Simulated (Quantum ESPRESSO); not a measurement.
# BP (P6_3mc): phonons by level of theory, part 2 of 5

Aim: how far do the phonons of BP (P6_3mc) hang on the functional and the potentials?

Quantum ESPRESSO 7.5; DFT LDA, scalar-relativistic, plane waves, PseudoDojo norm-conserving pseudopotentials.

So far. Step 2 (A probe with smearing): A gap of 0.93 eV opens on this mesh, so the crystal is taken as an insulator; the start stands at -5.0 GPa. Step 4 (Self-consistent run for the response): The cell stands at -0.046 GPa, close enough for phonons.

## (5) Linear response at Γ

At q = 0 one unit cell holds all displacements; symmetry groups them into irreducible representations that are solved one by one. The response to a field gives ε∞ and the Born charges, which polar modes need.

ph.in

```
phonons
&inputph
   prefix = 'x'
   outdir = './tmp'
   fildyn = 'g.dyn'
   tr2_ph = 1.0d-18
   epsil = .true.
/
0.000000000000 0.000000000000 0.000000000000
```

On the command line:

```bash
$ OMP_NUM_THREADS=1 mpirun -n 8 ph.x -nk 8 -in ph.in > ph.out
```

Log:

```text
[banners, grids, parts of the stress and lines that vanish by symmetry left out]
[banner, memory and clock lines left out]
Program PHONON v.7.5

     ./tmp/x.save/

     IMPORTANT: XC functional enforced from input :
     Exchange-correlation= PW
                           (   1   4   0   0   0   0   0)
     Any further DFT definition will be discarded
     Please, verify this is what you really want

     G-vector sticks info

     Reading collected, re-writing distributed wavefunctions in ./tmp/

     Number and degeneracy of irreps per q-point
       N         xq(1)         xq(2)         xq(3)   N irreps
       1   0.000000000   0.000000000   0.000000000       8
        1   1   1   1   2   2   2   2

     Calculation of q =    0.0000000   0.0000000   0.0000000

     phonons

     bravais-lattice index     =            4
     lattice parameter (alat)  =       5.9641  a.u.
     unit-cell volume          =     304.8647 (a.u.)^3
     number of atoms/cell      =            4
     number of atomic types    =            2
     kinetic-energy cut-off    =      76.0000  Ry
     charge density cut-off    =     304.0000  Ry
     convergence threshold     =      1.0E-18
     beta                      =       0.7000
     number of iterations used =            4
     Exchange-correlation= PW
                           (   1   4   0   0   0   0   0)

     celldm(1)=    5.96410  celldm(2)=    0.00000  celldm(3)=    1.65936
     celldm(4)=    0.00000  celldm(5)=    0.00000  celldm(6)=    0.00000

     crystal axes: (cart. coord. in units of alat)
               a(1) = (  1.0000  0.0000  0.0000 )
               a(2) = ( -0.5000  0.8660  0.0000 )
               a(3) = (  0.0000  0.0000  1.6594 )

     reciprocal axes: (cart. coord. in units 2 pi/alat)
               b(1) = (  1.0000  0.5774 -0.0000 )
               b(2) = (  0.0000  1.1547  0.0000 )
               b(3) = (  0.0000 -0.0000  0.6026 )

     Atoms inside the unit cell:

     Cartesian axes

     site n.  atom      mass           positions (alat units)
        1  B      10.8100   tau(    1) = (    0.50000    0.28868    0.83044  )
        2  B      10.8100   tau(    2) = (   -0.00000    0.57735    0.00076  )
        3  P      30.9738   tau(    3) = (    0.50000    0.28868    1.45118  )
        4  P      30.9738   tau(    4) = (   -0.00000    0.57735    0.62150  )

     Computing dynamical matrix for
                    q = (   0.0000000   0.0000000   0.0000000 )

     13 Sym.Ops. (with q -> -q+G )

     G cutoff =  273.9075  (  27319 G-vectors)     FFT grid: ( 36, 36, 60)
     number of k points=    48
                       cart. coord. in units 2pi/alat
        k(    1) = (   0.0000000   0.0000000   0.0000000), wk =   0.0041152
        k(    2) = (   0.0000000   0.0000000   0.1004401), wk =   0.0082305
        k(    3) = (   0.0000000   0.0000000   0.2008803), wk =   0.0082305
        [... further k-points left out ...]

     PseudoPot. # 1 for B  read from file:
     ./pseudo/B.upf
     Pseudo is Norm-conserving + core correction, Zval =  3.0
     Using radial grid of 1498 points,  4 beta functions with:
                l(1) =   0
                l(2) =   0
                l(3) =   1
                l(4) =   1

     PseudoPot. # 2 for P  read from file:
     ./pseudo/P.upf
     Pseudo is Norm-conserving + core correction, Zval =  5.0
     Using radial grid of 1298 points,  6 beta functions with:
                l(1) =   0
                l(2) =   0
                l(3) =   1
                l(4) =   1
                l(5) =   2
                l(6) =   2

     Mode symmetry, C_6v (6mm)  point group:

     Electric field:
     Dielectric constant
     Born effective charges as d Force / d E

     Atomic displacements:
     There are    8 irreducible representations

     Representation     1      1 modes -  To be done

     Representation     2      1 modes -  To be done

     Representation     3      1 modes -  To be done

     Representation     4      1 modes -  To be done

     Representation     5      2 modes -  To be done

     Representation     6      2 modes -  To be done

     Representation     7      2 modes -  To be done

     Representation     8      2 modes -  To be done

     Alpha used in Ewald sum =   2.8000

     Electric Fields Calculation

      iter #   1   av.it.:   7.1
      thresh= 1.000E-02 alpha_mix =  0.700 |ddv_scf|^2 =  1.200E-07

      iter #   2   av.it.:  12.8
      thresh= 3.464E-05 alpha_mix =  0.700 |ddv_scf|^2 =  2.554E-09

      iter #   3   av.it.:  12.8
      thresh= 5.053E-06 alpha_mix =  0.700 |ddv_scf|^2 =  1.103E-10

      iter #   4   av.it.:  12.5
      thresh= 1.050E-06 alpha_mix =  0.700 |ddv_scf|^2 =  1.645E-11

      iter #   5   av.it.:  12.3
      thresh= 4.056E-07 alpha_mix =  0.700 |ddv_scf|^2 =  5.992E-14

      iter #   6   av.it.:  12.3
      thresh= 2.448E-08 alpha_mix =  0.700 |ddv_scf|^2 =  2.977E-15

      iter #   7   av.it.:  12.2
      thresh= 5.456E-09 alpha_mix =  0.700 |ddv_scf|^2 =  2.441E-17

      iter #   8   av.it.:  12.4
      thresh= 4.941E-10 alpha_mix =  0.700 |ddv_scf|^2 =  3.317E-19

     End of electric fields calculation

          Dielectric constant in cartesian axis

          (       9.101946239      -0.000000000       0.000000000 )
          (      -0.000000000       9.101946239      -0.000000000 )
          (       0.000000000      -0.000000000       9.420092804 )

          Effective charges (d Force / dE) in cartesian axis without acoustic sum rule applied (asr)

           atom    1  B     Mean Z*:       -0.67734
      Ex  (       -0.68051        0.00000       -0.00000 )
      Ey  (        0.00000       -0.68051       -0.00000 )
      Ez  (        0.00000       -0.00000       -0.67100 )
           atom    2  B     Mean Z*:       -0.67734
      Ex  (       -0.68051       -0.00000        0.00000 )
      Ey  (        0.00000       -0.68051        0.00000 )
      Ez  (        0.00000        0.00000       -0.67100 )
           atom    3  P     Mean Z*:        0.65439
      Ex  (        0.64591       -0.00000        0.00000 )
      Ey  (       -0.00000        0.64591        0.00000 )
      Ez  (        0.00000        0.00000        0.67135 )
           atom    4  P     Mean Z*:        0.65439
      Ex  (        0.64591       -0.00000       -0.00000 )
      Ey  (       -0.00000        0.64591       -0.00000 )
      Ez  (        0.00000        0.00000        0.67135 )

          Effective charges Sum: Mean:       -0.04590
             -0.06919       -0.00000        0.00000
             -0.00000       -0.06919        0.00000
             -0.00000        0.00000        0.00070

          Effective charges (d Force / dE) in cartesian axis with asr applied:
           atom    1  B     Mean Z*:       -0.66587
      E*x (       -0.66321        0.00000       -0.00000 )
      E*y (        0.00000       -0.66321       -0.00000 )
      E*z (       -0.00000       -0.00000       -0.67117 )
           atom    2  B     Mean Z*:       -0.66587
      E*x (       -0.66321        0.00000        0.00000 )
      E*y (        0.00000       -0.66321        0.00000 )
      E*z (       -0.00000       -0.00000       -0.67117 )
           atom    3  P     Mean Z*:        0.66587
      E*x (        0.66321        0.00000        0.00000 )
      E*y (       -0.00000        0.66321        0.00000 )
      E*z (        0.00000        0.00000        0.67117 )
           atom    4  P     Mean Z*:        0.66587
      E*x (        0.66321       -0.00000       -0.00000 )
      E*y (       -0.00000        0.66321       -0.00000 )
      E*z (       -0.00000        0.00000        0.67117 )

     Representation #   1 mode #   1

     Self-consistent Calculation

      iter #   1   av.it.:   5.9
      thresh= 1.000E-02 alpha_mix =  0.700 |ddv_scf|^2 =  1.159E-07

      iter #   2   av.it.:  11.1
      thresh= 3.404E-05 alpha_mix =  0.700 |ddv_scf|^2 =  3.116E-09

      iter #   3   av.it.:  11.3
      thresh= 5.582E-06 alpha_mix =  0.700 |ddv_scf|^2 =  2.860E-10

      iter #   4   av.it.:  11.4
      thresh= 1.691E-06 alpha_mix =  0.700 |ddv_scf|^2 =  3.999E-11

      iter #   5   av.it.:  11.2
      thresh= 6.324E-07 alpha_mix =  0.700 |ddv_scf|^2 =  7.901E-14

      iter #   6   av.it.:  11.2
      thresh= 2.811E-08 alpha_mix =  0.700 |ddv_scf|^2 =  2.703E-15

[...]
End of self-consistent calculation

     Convergence has been achieved

     Representation #   2 mode #   2

     Self-consistent Calculation

[...]
End of self-consistent calculation

     Convergence has been achieved

     Representation #   3 mode #   3

     Self-consistent Calculation

[...]
End of self-consistent calculation

     Convergence has been achieved

     Representation #   4 mode #   4

     Self-consistent Calculation

[...]
End of self-consistent calculation

     Convergence has been achieved

     Representation #   5 modes #   5   6

     Self-consistent Calculation

[...]
End of self-consistent calculation

     Convergence has been achieved

     Representation #   6 modes #   7   8

     Self-consistent Calculation

[...]
End of self-consistent calculation

     Convergence has been achieved

     Representation #   7 modes #   9  10

     Self-consistent Calculation

[...]
End of self-consistent calculation

     Convergence has been achieved

     Representation #   8 modes #  11  12

     Self-consistent Calculation

      iter #   1   av.it.:   6.1
      thresh= 1.000E-02 alpha_mix =  0.700 |ddv_scf|^2 =  4.790E-08

      iter #   2   av.it.:  12.2
      thresh= 2.189E-05 alpha_mix =  0.700 |ddv_scf|^2 =  1.653E-09

      iter #   3   av.it.:  12.1
      thresh= 4.065E-06 alpha_mix =  0.700 |ddv_scf|^2 =  5.295E-11

      iter #   4   av.it.:  11.8
      thresh= 7.277E-07 alpha_mix =  0.700 |ddv_scf|^2 =  9.816E-14

      iter #   5   av.it.:  12.3
      thresh= 3.133E-08 alpha_mix =  0.700 |ddv_scf|^2 =  5.478E-16

      iter #   6   av.it.:  12.3
      thresh= 2.340E-09 alpha_mix =  0.700 |ddv_scf|^2 =  1.245E-17

      iter #   7   av.it.:  12.1
      thresh= 3.529E-10 alpha_mix =  0.700 |ddv_scf|^2 =  6.793E-20

     End of self-consistent calculation

     Convergence has been achieved

     Number of q in the star =    1
     List of q in the star:
          1   0.000000000   0.000000000   0.000000000

          Dielectric constant in cartesian axis

          (       9.101946239      -0.000000000       0.000000000 )
          (      -0.000000000       9.101946239      -0.000000000 )
          (       0.000000000      -0.000000000       9.420092804 )

          Effective charges (d Force / dE) in cartesian axis without acoustic sum rule applied (asr)

           atom    1  B     Mean Z*:       -0.67734
      Ex  (       -0.68051        0.00000       -0.00000 )
      Ey  (        0.00000       -0.68051       -0.00000 )
      Ez  (        0.00000       -0.00000       -0.67100 )
           atom    2  B     Mean Z*:       -0.67734
      Ex  (       -0.68051       -0.00000        0.00000 )
      Ey  (        0.00000       -0.68051        0.00000 )
      Ez  (        0.00000        0.00000       -0.67100 )
           atom    3  P     Mean Z*:        0.65439
      Ex  (        0.64591       -0.00000        0.00000 )
      Ey  (       -0.00000        0.64591        0.00000 )
      Ez  (        0.00000        0.00000        0.67135 )
           atom    4  P     Mean Z*:        0.65439
      Ex  (        0.64591       -0.00000       -0.00000 )
      Ey  (       -0.00000        0.64591       -0.00000 )
      Ez  (        0.00000        0.00000        0.67135 )

          Effective charges Sum: Mean:       -0.04590
             -0.06919       -0.00000        0.00000
             -0.00000       -0.06919        0.00000
             -0.00000        0.00000        0.00070

          Effective charges (d Force / dE) in cartesian axis with asr applied:
           atom    1  B     Mean Z*:       -0.66587
      E*x (       -0.66321        0.00000       -0.00000 )
      E*y (        0.00000       -0.66321       -0.00000 )
      E*z (       -0.00000       -0.00000       -0.67117 )
           atom    2  B     Mean Z*:       -0.66587
      E*x (       -0.66321        0.00000        0.00000 )
      E*y (        0.00000       -0.66321        0.00000 )
      E*z (       -0.00000       -0.00000       -0.67117 )
           atom    3  P     Mean Z*:        0.66587
      E*x (        0.66321        0.00000        0.00000 )
      E*y (       -0.00000        0.66321        0.00000 )
      E*z (        0.00000        0.00000        0.67117 )
           atom    4  P     Mean Z*:        0.66587
      E*x (        0.66321       -0.00000       -0.00000 )
      E*y (       -0.00000        0.66321       -0.00000 )
      E*z (       -0.00000        0.00000        0.67117 )

     Diagonalizing the dynamical matrix

     q = (    0.000000000   0.000000000   0.000000000 )

 **************************************************************************
     freq (    1) =      -0.025630 [THz] =      -0.854938 [cm-1]
     freq (    2) =      -0.019839 [THz] =      -0.661768 [cm-1]
     freq (    3) =      -0.019839 [THz] =      -0.661768 [cm-1]
     freq (    4) =       6.414887 [THz] =     213.977597 [cm-1]
     freq (    5) =       6.414887 [THz] =     213.977597 [cm-1]
     freq (    6) =      15.580491 [THz] =     519.709248 [cm-1]
     freq (    7) =      23.246584 [THz] =     775.422586 [cm-1]
     freq (    8) =      23.386750 [THz] =     780.098004 [cm-1]
     freq (    9) =      23.386750 [THz] =     780.098004 [cm-1]
     freq (   10) =      24.202200 [THz] =     807.298499 [cm-1]
     freq (   11) =      24.527230 [THz] =     818.140327 [cm-1]
     freq (   12) =      24.527230 [THz] =     818.140327 [cm-1]
 **************************************************************************

     Mode symmetry, C_6v (6mm)  point group:

     freq (   1-   1) =         -0.9  [cm-1]   --> A_1             I+R
     freq (   2-   3) =         -0.7  [cm-1]   --> E_1             I+R
     freq (   4-   5) =        214.0  [cm-1]   --> E_2             R
     freq (   6-   6) =        519.7  [cm-1]   --> B_1
     freq (   7-   7) =        775.4  [cm-1]   --> B_1
     freq (   8-   9) =        780.1  [cm-1]   --> E_2             R
     freq (  10-  10) =        807.3  [cm-1]   --> A_1             I+R
     freq (  11-  12) =        818.1  [cm-1]   --> E_1             I+R
```

Run time: 1.7 min. Hardware: 8 MPI ranks of Arm Neoverse V2, shared host.

This step gave:

```
miss of the charge sum rule                                       : 0.06920 e
largest acoustic frequency at the zone centre before the sum rule : -0.85 cm⁻¹
highest optical zone-centre mode (no LO-TO term)                  : 818.1 cm⁻¹
lowest optical zone-centre mode                                   : 214.0 cm⁻¹
mean high-frequency dielectric constant                           : 9.208
largest Born charge in size (third of the trace)                  : 0.6773 e
```

Born charge (rows field, columns displacement), before the sum rule (e), principal values of the symmetric part by kind of site:

| atom | atoms with these values | low | middle | high | mean |
| --- | --- | --- | --- | --- | --- |
| B1 | 2 | -0.6805 | -0.6805 | -0.6710 | -0.6773 |
| P3 | 2 | 0.6459 | 0.6459 | 0.6714 | 0.6544 |

In full for B1:

```
-0.6805  0.0000  0.0000
 0.0000 -0.6805  0.0000
 0.0000  0.0000 -0.6710
```

High-frequency dielectric tensor:

```
9.10 0.00 0.00
0.00 9.10 0.00
0.00 0.00 9.42
```

The acoustic modes at Γ come out as far as 0.8 cm⁻¹ from zero, where they should vanish, a small numerical error; the Born charges miss their sum rule by 0.069 e, too much: mesh or cutoff is short for the field response.

## (6) Modes with the sum rule

A rigid shift of the crystal must cost nothing, but grids and finite bases break this; the acoustic sum rule is imposed before the matrix is diagonalised again. With Born charges the intensities follow, and the static dielectric tensor.

dynmat.in

```
&input
   fildyn = 'g.dyn'
   asr = 'crystal'
   fileig = 'dynmat.eig'
   lperm = .true.
/
```

On the command line:

```bash
$ dynmat.x -in dynmat.in > dynmat.out
```

Log:

```text
[banner, memory and clock lines left out]
Program DYNMAT v.7.5

     Reading Dynamical Matrix from file g.dyn
     ...Force constants read
     ...epsilon and Z* read
     Acoustic Sum Rule: || Z*(ASR) - Z*(orig)|| =    4.892759E-02
     Acoustic Sum Rule: ||dyn(ASR) - dyn(orig)||=    3.609941E-06
     A direction for q was not specified:TO-LO splitting will be absent

     Polarizability (A^3 units)
     multiply by 0.267666 for Clausius-Mossotti correction
        29.126617   -0.000000    0.000000
        -0.000000   29.126617   -0.000000
         0.000000   -0.000000   30.270358

     IR activities are in (D/A)^2/amu units

# mode   [cm-1]    [THz]      IR
    1     -0.00   -0.0000    0.0000
    2     -0.00   -0.0000    0.0000
    3      0.00    0.0000    0.0000
    4    213.98    6.4149    0.0000
    5    213.98    6.4149    0.0000
    6    519.71   15.5805    0.0000
    7    775.42   23.2466    0.0000
    8    780.10   23.3867    0.0000
    9    780.10   23.3867    0.0000
   10    807.30   24.2022    2.5939
   11    818.14   24.5273    2.5327
   12    818.14   24.5273    2.5327

Electronic dielectric permittivity tensor (relative, adimensional)
         9.101946   -0.000000    0.000000
        -0.000000    9.101946   -0.000000
         0.000000   -0.000000    9.420093

 ... with zone-center polar mode contributions
         9.280586    0.000000    0.000000
         0.000000    9.280586    0.000000
         0.000000    0.000000    9.607994

[end of the log left out, with the tail of the file of modes that dynmat.x writes under the same name]
```

The job ended after 0.47 s (1 thread).

This step gave:

```yaml
mean_static_dielectric_constant: 9.390
```

Unit eigenvectors of the mass-weighted matrix after the sum rule; no LO-TO term. The modes at Γ (shares of kinetic energy by element, %):

| mode | frequency (cm⁻¹) | symmetry | B % | P % |
| --- | --- | --- | --- | --- |
| 1 | 0.0 | acoustic | 26 | 74 |
| 2 | 0.0 | acoustic | 26 | 74 |
| 3 | 0.0 | acoustic | 26 | 74 |
| 4 | 214.0 | E2 | 24 | 76 |
| 5 | 214.0 | E2 | 24 | 76 |
| 6 | 519.7 | B1 | 0 | 100 |
| 7 | 775.4 | B1 | 100 | 0 |
| 8 | 780.1 | E2 | 76 | 24 |
| 9 | 780.1 | E2 | 76 | 24 |
| 10 | 807.3 | A1 | 74 | 26 |
| 11 | 818.1 | E1 | 74 | 26 |
| 12 | 818.1 | E1 | 74 | 26 |

Displacements in mode 4 (214.0 cm⁻¹), the largest set to 1:
```
B1   0.87 -0.94  0.00
B2  -0.87  0.94  0.00
P3  -0.93  1.00  0.00
P4   0.93 -1.00  0.00
```

Displacements in mode 11 (818.1 cm⁻¹), the largest set to 1:
```
B1   0.17  1.00  0.00
B2   0.17  1.00  0.00
P3  -0.06 -0.35  0.00
P4  -0.06 -0.35  0.00
```

Degenerate modes summed, no LO-TO term. Lines of the infrared spectrum (strongest = 100):

| position (cm⁻¹) | lines merged | label | IR intensity, relative |
| --- | --- | --- | --- |
| 214 | 2 | E2 | 0.0 |
| 520 | 1 | B1 | 0.0 |
| 775 | 1 | B1 | 0.0 |
| 780 | 2 | E2 | 0.0 |
| 807 | 1 | A1 | 51 |
| 818 | 2 | E1 | 100 |

Static dielectric tensor (ions relaxed, fixed cell):

```
9.28 0.00 0.00
0.00 9.28 0.00
0.00 0.00 9.61
```

The rule moves no optical mode by more than 0.1 cm⁻¹.

## (7) Modes along a direction of q (1 0 0)

A longitudinal polar mode sets up a macroscopic field that stiffens it; the term hangs on the direction from which q goes to zero.

dynmat.in

```
&input
   fildyn = 'g.dyn'
   asr = 'crystal'
   fileig = 'dynmat.eig'
   q(1) = 1.0
   q(2) = 0.0
   q(3) = 0.0
/
```

On the command line:

```bash
$ dynmat.x -in dynmat.in > dynmat.out
```

Log:

```text
[banner, memory and clock lines left out]
Program DYNMAT v.7.5

     Reading Dynamical Matrix from file g.dyn
     ...Force constants read
     ...epsilon and Z* read
     Acoustic Sum Rule: || Z*(ASR) - Z*(orig)|| =    4.892759E-02
     Acoustic Sum Rule: ||dyn(ASR) - dyn(orig)||=    3.609941E-06

     Polarizability (A^3 units)
     multiply by 0.267666 for Clausius-Mossotti correction
        29.126617   -0.000000    0.000000
        -0.000000   29.126617   -0.000000
         0.000000   -0.000000   30.270358

     IR activities are in (D/A)^2/amu units

# mode   [cm-1]    [THz]      IR
    1     -0.00   -0.0000    0.0000
    2      0.00    0.0000    0.0000
    3      0.00    0.0000    0.0000
    4    213.98    6.4149    0.0000
    5    213.98    6.4149    0.0000
    6    519.71   15.5805    0.0000
    7    775.42   23.2466    0.0000
    8    780.10   23.3867    0.0000
    9    780.10   23.3867    0.0000
   10    807.30   24.2022    2.5939
   11    818.14   24.5273    2.5327
   12    826.13   24.7668    2.5327

[end of the log left out, with the tail of the file of modes that dynmat.x writes under the same name]
```

It took 0.47 s on 1 thread.

This step gave:

| Property | Result |
| --- | --- |
| highest mode moved by the LO-TO term | 826.1 cm⁻¹ |

Zone-centre frequencies as printed; negative means imaginary. Modes:

| mode | frequency (cm⁻¹) |
| --- | --- |
| 1 | 0 |
| 2 | 0 |
| 3 | 0 |
| 4 | 214 |
| 5 | 214 |
| 6 | 519.7 |
| 7 | 775.4 |
| 8 | 780.1 |
| 9 | 780.1 |
| 10 | 807.3 |
| 11 | 818.1 |
| 12 | 826.1 |

The field moves one mode, from 818 to 826 cm⁻¹; the others stay.

(Continued in part 3 of 5.)

[Host names and launcher messages were left out of these logs when they were recorded.]

[Logs are printed without paths, hosts, clocks, repeated set-up lines and the standing remarks that a program may print on its own settings, such as how far it seeks lower states.]

[Hosts, paths, dates, database ids (printed as entryN), source tags and the programs' standing remarks are cut or masked in the printed files.]
